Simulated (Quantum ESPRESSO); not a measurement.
# Band extrema and thermoelectric coefficients of CsBr, part 2 of 3

Aim: where do the bands of CsBr have their extrema, how heavy are electrons and holes, and what Seebeck coefficient follows?

Quantum ESPRESSO 7.5; DFT LDA, scalar-relativistic, plane waves, PseudoDojo norm-conserving pseudopotentials.

So far, gap on the ground-state mesh (eV): step 2 (a first look on a coarse mesh) 4.13.

The database entry behind the starting cell differs from later determinations by our own check (0.1 to 0.3 % short, probably kX units), so it need not match the best structure at ambient conditions.

## (3) Ground state

The self-consistent density of the unstrained cell, on which its band runs build.

The input, scf.in:

```
&CONTROL
  calculation = 'scf'
  prefix      = 'x'
  outdir      = './tmp'
  pseudo_dir  = './pseudo'
  tprnfor     = .true.
  tstress     = .true.
/
&SYSTEM
  ibrav       = 0
  nat         = 2
  ntyp        = 2
  ecutwfc     = 48.0
  occupations = 'fixed'
  nbnd        = 10
/
&ELECTRONS
  conv_thr         = 1.0d-12
  mixing_beta      = 0.7
  electron_maxstep = 100
/
ATOMIC_SPECIES
 Cs    132.9055  Cs.upf
 Br     79.9040  Br.upf
CELL_PARAMETERS angstrom
     4.286000000    0.000000000    0.000000000
     0.000000000    4.286000000    0.000000000
     0.000000000    0.000000000    4.286000000
ATOMIC_POSITIONS crystal
 Cs     0.000000000   0.000000000   0.000000000
 Br     0.500000000   0.500000000   0.500000000
K_POINTS automatic
 6 6 6 0 0 0
```

Run with:

```console
$ OMP_NUM_THREADS=1 mpirun -n 4 pw.x -nk 4 -in scf.in > scf.out
```

Log:

```text
[banner, memory and clock lines left out]
Program PWSCF v.7.5

     Message from routine setup:
     using ibrav=0 with symmetry is DISCOURAGED, use correct ibrav instead

     G-vector sticks info

     bravais-lattice index     =            0
     lattice parameter (alat)  =       8.0994  a.u.
     unit-cell volume          =     531.3163 (a.u.)^3
     number of atoms/cell      =            2
     number of atomic types    =            2
     number of electrons       =        16.00
     number of Kohn-Sham states=           10
     kinetic-energy cutoff     =      48.0000  Ry
     charge density cutoff     =     192.0000  Ry
     scf convergence threshold =      1.0E-12
     mixing beta               =       0.7000
     number of iterations used =            8  plain     mixing
     Exchange-correlation= SLA  PW   NOGX NOGC
                           (   1   4   0   0   0   0   0)

     celldm(1)=   8.099366  celldm(2)=   0.000000  celldm(3)=   0.000000
     celldm(4)=   0.000000  celldm(5)=   0.000000  celldm(6)=   0.000000

     crystal axes: (cart. coord. in units of alat)
               a(1) = (   1.000000   0.000000   0.000000 )
               a(2) = (   0.000000   1.000000   0.000000 )
               a(3) = (   0.000000   0.000000   1.000000 )

     reciprocal axes: (cart. coord. in units 2 pi/alat)
               b(1) = (  1.000000  0.000000  0.000000 )
               b(2) = (  0.000000  1.000000  0.000000 )
               b(3) = (  0.000000  0.000000  1.000000 )

     PseudoPot. # 1 for Cs read from file:
     ./pseudo/Cs.upf
     Pseudo is Norm-conserving + core correction, Zval =  9.0
     Using radial grid of 2328 points,  8 beta functions with:
                l(1) =   0
                l(2) =   0
                l(3) =   1
                l(4) =   1
                l(5) =   2
                l(6) =   2
                l(7) =   3
                l(8) =   3

     PseudoPot. # 2 for Br read from file:
     ./pseudo/Br.upf
     Pseudo is Norm-conserving + core correction, Zval =  7.0
     Using radial grid of 1084 points,  6 beta functions with:
                l(1) =   0
                l(2) =   0
                l(3) =   1
                l(4) =   1
                l(5) =   2
                l(6) =   2

     atomic species   valence    mass     pseudopotential
     Cs                9.00   132.90550     Cs( 1.00)
     Br                7.00    79.90400     Br( 1.00)

     48 Sym. Ops., with inversion, found

   Cartesian axes

     site n.     atom                  positions (alat units)
         1        Cs     tau(   1) = (   0.0000000   0.0000000   0.0000000  )
         2        Br     tau(   2) = (   0.5000000   0.5000000   0.5000000  )

     number of k points=    20
                       cart. coord. in units 2pi/alat
        k(    1) = (   0.0000000   0.0000000   0.0000000), wk =   0.0092593
        k(    2) = (   0.0000000   0.0000000   0.1666667), wk =   0.0555556
        k(    3) = (   0.0000000   0.0000000   0.3333333), wk =   0.0555556
        k(    4) = (   0.0000000   0.0000000  -0.5000000), wk =   0.0277778
        k(    5) = (   0.0000000   0.1666667   0.1666667), wk =   0.1111111
        k(    6) = (   0.0000000   0.1666667   0.3333333), wk =   0.2222222
        k(    7) = (   0.0000000   0.1666667  -0.5000000), wk =   0.1111111
        k(    8) = (   0.0000000   0.3333333   0.3333333), wk =   0.1111111
        k(    9) = (   0.0000000   0.3333333  -0.5000000), wk =   0.1111111
        k(   10) = (   0.0000000  -0.5000000  -0.5000000), wk =   0.0277778
        k(   11) = (   0.1666667   0.1666667   0.1666667), wk =   0.0740741
        k(   12) = (   0.1666667   0.1666667   0.3333333), wk =   0.2222222
        k(   13) = (   0.1666667   0.1666667  -0.5000000), wk =   0.1111111
        k(   14) = (   0.1666667   0.3333333   0.3333333), wk =   0.2222222
        k(   15) = (   0.1666667   0.3333333  -0.5000000), wk =   0.2222222
        k(   16) = (   0.1666667  -0.5000000  -0.5000000), wk =   0.0555556
        k(   17) = (   0.3333333   0.3333333   0.3333333), wk =   0.0740741
        k(   18) = (   0.3333333   0.3333333  -0.5000000), wk =   0.1111111
        k(   19) = (   0.3333333  -0.5000000  -0.5000000), wk =   0.0555556
        k(   20) = (  -0.5000000  -0.5000000  -0.5000000), wk =   0.0092593

     Dense  grid:    23847 G-vectors     FFT dimensions: (  36,  36,  36)

     Initial potential from superposition of free atoms

     starting charge      15.9690, renormalised to      16.0000
     Starting wfcs are    9 randomized atomic wfcs +    1 random wfcs

     per-process dynamical memory:    18.8 Mb

     Self-consistent Calculation

     iteration #  1     ecut=    48.00 Ry     beta= 0.70
     Davidson diagonalization with overlap
     ethr =  1.00E-02,  avg # of iterations =  5.0

     Threshold (ethr) on eigenvalues was too large:
     Diagonalizing with lowered threshold

     Davidson diagonalization with overlap
     ethr =  3.02E-04,  avg # of iterations =  2.4

     total energy              =     -78.69049006 Ry
     estimated scf accuracy    <       0.04716384 Ry

     iteration #  2     ecut=    48.00 Ry     beta= 0.70
     Davidson diagonalization with overlap
     ethr =  2.95E-04,  avg # of iterations =  2.2

     total energy              =     -78.70538855 Ry
     estimated scf accuracy    <       0.01369346 Ry

     iteration #  3     ecut=    48.00 Ry     beta= 0.70
     Davidson diagonalization with overlap
     ethr =  8.56E-05,  avg # of iterations =  2.0

     total energy              =     -78.70800851 Ry
     estimated scf accuracy    <       0.00017257 Ry

     iteration #  4     ecut=    48.00 Ry     beta= 0.70
     Davidson diagonalization with overlap
     c_bands:  1 eigenvalues not converged
     ethr =  1.08E-06,  avg # of iterations =  9.3

     total energy              =     -78.70810269 Ry
     estimated scf accuracy    <       0.00002568 Ry

     iteration #  5     ecut=    48.00 Ry     beta= 0.70
     Davidson diagonalization with overlap
     ethr =  1.60E-07,  avg # of iterations =  3.2

     total energy              =     -78.70811054 Ry
     estimated scf accuracy    <       0.00000027 Ry

     iteration #  6     ecut=    48.00 Ry     beta= 0.70
     Davidson diagonalization with overlap
     ethr =  1.68E-09,  avg # of iterations =  6.4

     total energy              =     -78.70811120 Ry
     estimated scf accuracy    <       0.00000015 Ry

     iteration #  7     ecut=    48.00 Ry     beta= 0.70
     Davidson diagonalization with overlap
     ethr =  9.23E-10,  avg # of iterations =  2.0

     total energy              =     -78.70811125 Ry
     estimated scf accuracy    <          2.8E-09 Ry

     iteration #  8     ecut=    48.00 Ry     beta= 0.70
     Davidson diagonalization with overlap
     ethr =  1.74E-11,  avg # of iterations =  4.8

     total energy              =     -78.70811125 Ry
     estimated scf accuracy    <          9.8E-11 Ry

     iteration #  9     ecut=    48.00 Ry     beta= 0.70
     Davidson diagonalization with overlap
     ethr =  6.16E-13,  avg # of iterations =  4.7

     total energy              =     -78.70811125 Ry
     estimated scf accuracy    <          2.2E-12 Ry

     iteration # 10     ecut=    48.00 Ry     beta= 0.70
     Davidson diagonalization with overlap
     ethr =  1.00E-13,  avg # of iterations =  2.9

     End of self-consistent calculation

          k = 0.0000 0.0000 0.0000 (  2945 PWs)   bands (ev):

   -16.9527  -9.6030  -3.4698  -3.4698  -3.4698   2.8333   2.8333   2.8333
     6.9672   7.5317

          k = 0.0000 0.0000 0.1667 (  2990 PWs)   bands (ev):

   -16.9391  -9.6065  -3.5828  -3.4423  -3.4423   2.3928   2.7808   2.7808
     7.6482   7.7094

          k = 0.0000 0.0000 0.3333 (  2962 PWs)   bands (ev):

   -16.9114  -9.6151  -3.7866  -3.3857  -3.3857   1.7195   2.6716   2.6716
     8.1847   9.0278

          k = 0.0000 0.0000-0.5000 (  2946 PWs)   bands (ev):

   -16.8974  -9.6204  -3.8786  -3.3567  -3.3567   1.4404   2.6151   2.6151
     8.5607   9.9046

          k = 0.0000 0.1667 0.1667 (  2981 PWs)   bands (ev):

   -16.9259  -9.6019  -3.6371  -3.5144  -3.4171   2.2438   2.6351   2.7545
     8.0430   8.0941

          k = 0.0000 0.1667 0.3333 (  2980 PWs)   bands (ev):

   -16.8992  -9.5942  -3.8325  -3.5516  -3.3658   1.8404   2.5376   2.6969
     8.4441   8.9049

          k = 0.0000 0.1667-0.5000 (  2974 PWs)   bands (ev):

   -16.8857  -9.5911  -3.9297  -3.5625  -3.3395   1.6544   2.5011   2.6656
     8.6554   9.4608

          k = 0.0000 0.3333 0.3333 (  2984 PWs)   bands (ev):

   -16.8746  -9.5520  -3.9478  -3.8307  -3.3253   2.0148   2.3550   2.7472
     8.2511   8.7319

          k = 0.0000 0.3333-0.5000 (  2998 PWs)   bands (ev):

   -16.8621  -9.5307  -4.0368  -3.9277  -3.3047   2.0532   2.3188   2.7721
     8.1562   8.4822

          k = 0.0000-0.5000-0.5000 (  3016 PWs)   bands (ev):

   -16.8502  -9.4995  -4.0927  -4.0927  -3.2870   2.2467   2.2467   2.8284
     7.8383   8.1148

          k = 0.1667 0.1667 0.1667 (  2995 PWs)   bands (ev):

   -16.9131  -9.5920  -3.6042  -3.6042  -3.4863   2.2642   2.5597   2.5597
     8.4991   8.6469

          k = 0.1667 0.1667 0.3333 (  2977 PWs)   bands (ev):

   -16.8873  -9.5731  -3.8436  -3.5423  -3.5361   1.9586   2.4046   2.5993
     8.9369   9.0668

          k = 0.1667 0.1667-0.5000 (  2976 PWs)   bands (ev):

   -16.8742  -9.5641  -3.9558  -3.5687  -3.5009   1.7842   2.3250   2.6688
     9.1229   9.3340

          k = 0.1667 0.3333 0.3333 (  2975 PWs)   bands (ev):

   -16.8631  -9.5304  -3.9052  -3.8285  -3.5008   2.0345   2.2228   2.5087
     8.8891   9.1507

          k = 0.1667 0.3333-0.5000 (  2998 PWs)   bands (ev):

   -16.8510  -9.5087  -4.0139  -3.8882  -3.4765   1.9967   2.1289   2.5535
     8.7299   8.9326

          k = 0.1667-0.5000-0.5000 (  2980 PWs)   bands (ev):

   -16.8392  -9.4803  -4.0459  -4.0459  -3.4507   2.0841   2.0841   2.4551
     8.5169   8.8254

          k = 0.3333 0.3333 0.3333 (  3007 PWs)   bands (ev):

   -16.8400  -9.4864  -3.8324  -3.8162  -3.8162   1.9595   1.9595   2.1979
     9.4049  10.3364

          k = 0.3333 0.3333-0.5000 (  2992 PWs)   bands (ev):

   -16.8284  -9.4640  -3.9691  -3.8285  -3.7695   1.8283   1.8513   2.1289
     9.6566   9.8051

          k = 0.3333-0.5000-0.5000 (  3008 PWs)   bands (ev):

   -16.8170  -9.4411  -3.9473  -3.9473  -3.7538   1.7666   1.7666   1.8608
    10.2419  10.2542

          k =-0.5000-0.5000-0.5000 (  3016 PWs)   bands (ev):

   -16.8058  -9.4212  -3.8953  -3.8953  -3.8953   1.6106   1.6106   1.6106
    11.0336  11.0336

     highest occupied, lowest unoccupied level (ev):     2.8333    6.9672

!    total energy              =     -78.70811125 Ry
     estimated scf accuracy    <          1.1E-14 Ry

     The total energy is the sum of the following terms:
     one-electron contribution =      -5.33626738 Ry
     hartree contribution      =       8.78489816 Ry
     xc contribution           =     -24.14076957 Ry
     ewald contribution        =     -58.01597247 Ry

     convergence has been achieved in  10 iterations

     Forces acting on atoms (cartesian axes, Ry/au):

     atom    1 type  1   force =     0.00000000    0.00000000    0.00000000
     atom    2 type  2   force =     0.00000000    0.00000000    0.00000000

     Total force =     0.000000     Total SCF correction =     0.000000

     Computing stress (Cartesian axis) and pressure

          total   stress  (Ry/bohr**3)                   (kbar)     P=      -17.05
  -0.00011588   0.00000000   0.00000000          -17.05        0.00        0.00
   0.00000000  -0.00011588   0.00000000            0.00      -17.05        0.00
   0.00000000   0.00000000  -0.00011588            0.00        0.00      -17.05

     XML data file, charge density, pseudopotentials, collected wavefunctions
```

It took 8.7 s on 4 MPI ranks of Intel Xeon Platinum 8259CL at 2.50GHz (Skylake/Cascade Lake), shared host; peak memory 0.08 GiB.

Numbers from this step:

| Item | Value |
| --- | --- |
| free energy | -1070.8784 eV |
| energy per atom | -535.4392 eV |
| pressure | -1.705 GPa |
| gap on the ground-state mesh | 4.134 eV |

At this level the gap is 4.13 eV on the k-mesh of the self-consistent run, which can miss the band edges.

## (4) Band mesh and path

Transport needs the bands over the whole zone. They are solved at fixed density on 16×16×16 points, with empty bands.

The input, nscf.in:

```
&CONTROL
  verbosity = 'high'
  calculation = 'nscf'
  prefix      = 'x'
  outdir      = './tmp'
  pseudo_dir  = './pseudo'
/
&SYSTEM
  nbnd = 16
  ibrav       = 0
  nat         = 2
  ntyp        = 2
  ecutwfc     = 48.0
  occupations = 'fixed'
/
&ELECTRONS
  diago_full_acc = .true.
  diago_thr_init = 1.0d-9
  conv_thr         = 1.0d-12
  mixing_beta      = 0.7
  electron_maxstep = 100
/
ATOMIC_SPECIES
 Cs    132.9055  Cs.upf
 Br     79.9040  Br.upf
CELL_PARAMETERS angstrom
     4.286000000    0.000000000    0.000000000
     0.000000000    4.286000000    0.000000000
     0.000000000    0.000000000    4.286000000
ATOMIC_POSITIONS crystal
 Cs     0.000000000   0.000000000   0.000000000
 Br     0.500000000   0.500000000   0.500000000
K_POINTS automatic
 16 16 16 0 0 0
```

Run with:

```console
$ OMP_NUM_THREADS=1 mpirun -n 4 pw.x -nk 4 -in nscf.in > nscf.out
```

Log:

```text
[banner, memory and clock lines left out]
Program PWSCF v.7.5

     Atomic positions and unit cell read from directory:
     ./tmp/x.save/

     Message from routine setup:
     using ibrav=0 with symmetry is DISCOURAGED, use correct ibrav instead

     G-vector sticks info

     bravais-lattice index     =            0
     lattice parameter (alat)  =       8.0994  a.u.
     unit-cell volume          =     531.3163 (a.u.)^3
     number of atoms/cell      =            2
     number of atomic types    =            2
     number of electrons       =        16.00
     number of Kohn-Sham states=           16
     kinetic-energy cutoff     =      48.0000  Ry
     charge density cutoff     =     192.0000  Ry
     Exchange-correlation= SLA  PW   NOGX NOGC
                           (   1   4   0   0   0   0   0)

     celldm(1)=   8.099366  celldm(2)=   0.000000  celldm(3)=   0.000000
     celldm(4)=   0.000000  celldm(5)=   0.000000  celldm(6)=   0.000000

     crystal axes: (cart. coord. in units of alat)
               a(1) = (   1.000000   0.000000   0.000000 )
               a(2) = (   0.000000   1.000000   0.000000 )
               a(3) = (   0.000000   0.000000   1.000000 )

     reciprocal axes: (cart. coord. in units 2 pi/alat)
               b(1) = (  1.000000  0.000000  0.000000 )
               b(2) = (  0.000000  1.000000  0.000000 )
               b(3) = (  0.000000  0.000000  1.000000 )

     PseudoPot. # 1 for Cs read from file:
     ./pseudo/Cs.upf
     Pseudo is Norm-conserving + core correction, Zval =  9.0
     Using radial grid of 2328 points,  8 beta functions with:
                l(1) =   0
                l(2) =   0
                l(3) =   1
                l(4) =   1
                l(5) =   2
                l(6) =   2
                l(7) =   3
                l(8) =   3

     PseudoPot. # 2 for Br read from file:
     ./pseudo/Br.upf
     Pseudo is Norm-conserving + core correction, Zval =  7.0
     Using radial grid of 1084 points,  6 beta functions with:
                l(1) =   0
                l(2) =   0
                l(3) =   1
                l(4) =   1
                l(5) =   2
                l(6) =   2

     atomic species   valence    mass     pseudopotential
     Cs                9.00   132.90550     Cs( 1.00)
     Br                7.00    79.90400     Br( 1.00)

     48 Sym. Ops., with inversion, found

   Cartesian axes

     site n.     atom                  positions (alat units)
         1        Cs     tau(   1) = (   0.0000000   0.0000000   0.0000000  )
         2        Br     tau(   2) = (   0.5000000   0.5000000   0.5000000  )

   Crystallographic axes

     site n.     atom                  positions (cryst. coord.)
         1        Cs     tau(   1) = (  0.0000000  0.0000000  0.0000000  )
         2        Br     tau(   2) = (  0.5000000  0.5000000  0.5000000  )

     number of k points=   165
                       cart. coord. in units 2pi/alat
        k(    1) = (   0.0000000   0.0000000   0.0000000), wk =   0.0004883
        k(    2) = (   0.0000000   0.0000000   0.0625000), wk =   0.0029297
        k(    3) = (   0.0000000   0.0000000   0.1250000), wk =   0.0029297
        k(    4) = (   0.0000000   0.0000000   0.1875000), wk =   0.0029297
        k(    5) = (   0.0000000   0.0000000   0.2500000), wk =   0.0029297
        k(    6) = (   0.0000000   0.0000000   0.3125000), wk =   0.0029297
        [...]

                       cryst. coord.
        k(    1) = (   0.0000000   0.0000000   0.0000000), wk =   0.0004883
        k(    2) = (   0.0000000   0.0000000   0.0625000), wk =   0.0029297
        k(    3) = (   0.0000000   0.0000000   0.1250000), wk =   0.0029297
        k(    4) = (   0.0000000   0.0000000   0.1875000), wk =   0.0029297
        k(    5) = (   0.0000000   0.0000000   0.2500000), wk =   0.0029297
        k(    6) = (   0.0000000   0.0000000   0.3125000), wk =   0.0029297
        [...]

     Dense  grid:    23847 G-vectors     FFT dimensions: (  36,  36,  36)

     Dynamical RAM for                 wfc:       0.73 MB

     Dynamical RAM for     wfc (w. buffer):       0.73 MB

     Dynamical RAM for           str. fact:       0.73 MB

     Dynamical RAM for           local pot:       0.00 MB

     Dynamical RAM for          nlocal pot:       2.28 MB

     Dynamical RAM for                qrad:       5.34 MB

     Dynamical RAM for          rho,v,vnew:       2.16 MB

     Dynamical RAM for           G-vectors:       1.55 MB

     Dynamical RAM for          h,s,v(r/c):       0.05 MB

     Dynamical RAM for          <psi|beta>:       0.01 MB

     Dynamical RAM for                 psi:       1.46 MB

     Dynamical RAM for                hpsi:       1.46 MB

     Dynamical RAM for      wfcinit/wfcrot:       1.46 MB

     The potential is recalculated from file :
     ./tmp/x.save/charge-density

     Starting wfcs are    9 randomized atomic wfcs +    7 random wfcs

     Band Structure Calculation
     Davidson diagonalization with overlap

     Computing kpt #:     1  of    42 on this pool

     Computing kpt #:     2  of    42 on this pool

     Computing kpt #:     3  of    42 on this pool

     Computing kpt #:     4  of    42 on this pool

     Computing kpt #:     5  of    42 on this pool

     Computing kpt #:     6  of    42 on this pool

     Computing kpt #:     7  of    42 on this pool

     Computing kpt #:     8  of    42 on this pool

     Computing kpt #:     9  of    42 on this pool

     Computing kpt #:    10  of    42 on this pool

     Computing kpt #:    11  of    42 on this pool

     Computing kpt #:    12  of    42 on this pool

     Computing kpt #:    13  of    42 on this pool

     Computing kpt #:    14  of    42 on this pool

     Computing kpt #:    15  of    42 on this pool

     Computing kpt #:    16  of    42 on this pool

[...]
c_bands:  1 eigenvalues not converged

[...]
Computing kpt #:    35  of    42 on this pool

     Computing kpt #:    36  of    42 on this pool

     Computing kpt #:    37  of    42 on this pool

     Computing kpt #:    38  of    42 on this pool

     Computing kpt #:    39  of    42 on this pool

     Computing kpt #:    40  of    42 on this pool

     Computing kpt #:    41  of    42 on this pool

     Computing kpt #:    42  of    42 on this pool

     ethr =  1.00E-09,  avg # of iterations = 60.0

     End of band structure calculation

          k = 0.0000 0.0000 0.0000 (  2945 PWs)   bands (ev):

   -16.9527  -9.6030  -3.4698  -3.4698  -3.4698   2.8333   2.8333   2.8333
     6.9672   7.5317   7.5317  11.9185  11.9185  11.9185  14.8555  14.8555

          k = 0.0000 0.0000 0.0625 (  2953 PWs)   bands (ev):

   -16.9506  -9.6035  -3.4875  -3.4656  -3.4656   2.7589   2.8254   2.8254
     7.0746   7.5571   7.6234  11.8831  11.8831  11.9390  14.3646  14.9098

          k = 0.0000 0.0000 0.1250 (  2966 PWs)   bands (ev):

   -16.9447  -9.6050  -3.5370  -3.4537  -3.4537   2.5628   2.8027   2.8027
     7.3715   7.6325   7.8881  11.7963  11.7963  11.9995  13.6427  15.0589

          k = 0.0000 0.0000 0.1875 (  2978 PWs)   bands (ev):

   -16.9358  -9.6074  -3.6082  -3.4357  -3.4357   2.3026   2.7682   2.7682
     7.7553   7.8039   8.2953  11.6984  11.6984  12.0968  12.9395  15.1167

     [... levels at further points cut ...]
          k =-0.5000-0.5000-0.5000 (  3016 PWs)   bands (ev):

   -16.8058  -9.4212  -3.8953  -3.8953  -3.8953   1.6107   1.6107   1.6107
    11.0336  11.0336  11.0336  11.7227  11.7227  11.7227  14.2907  14.2907

     highest occupied, lowest unoccupied level (ev):     2.8333    6.9672

     XML data file, pseudopotentials, collected wavefunctions
```

The job ended after 59 s (4 MPI ranks; peak memory 0.08 GiB).

Numbers from this step:

* gap on the band mesh: 4.134 eV

(Continued in part 3 of 3.)

[Launcher and loader lines and one remark on files are left out of these logs.]

[Logs are printed without paths, hosts, clocks, repeated set-up lines and the standing remarks that a program may print on its own settings, such as how far it seeks lower states.]

[Hosts, paths, dates, database ids (printed as entryN), source tags and the programs' standing remarks are cut or masked in the printed files.]
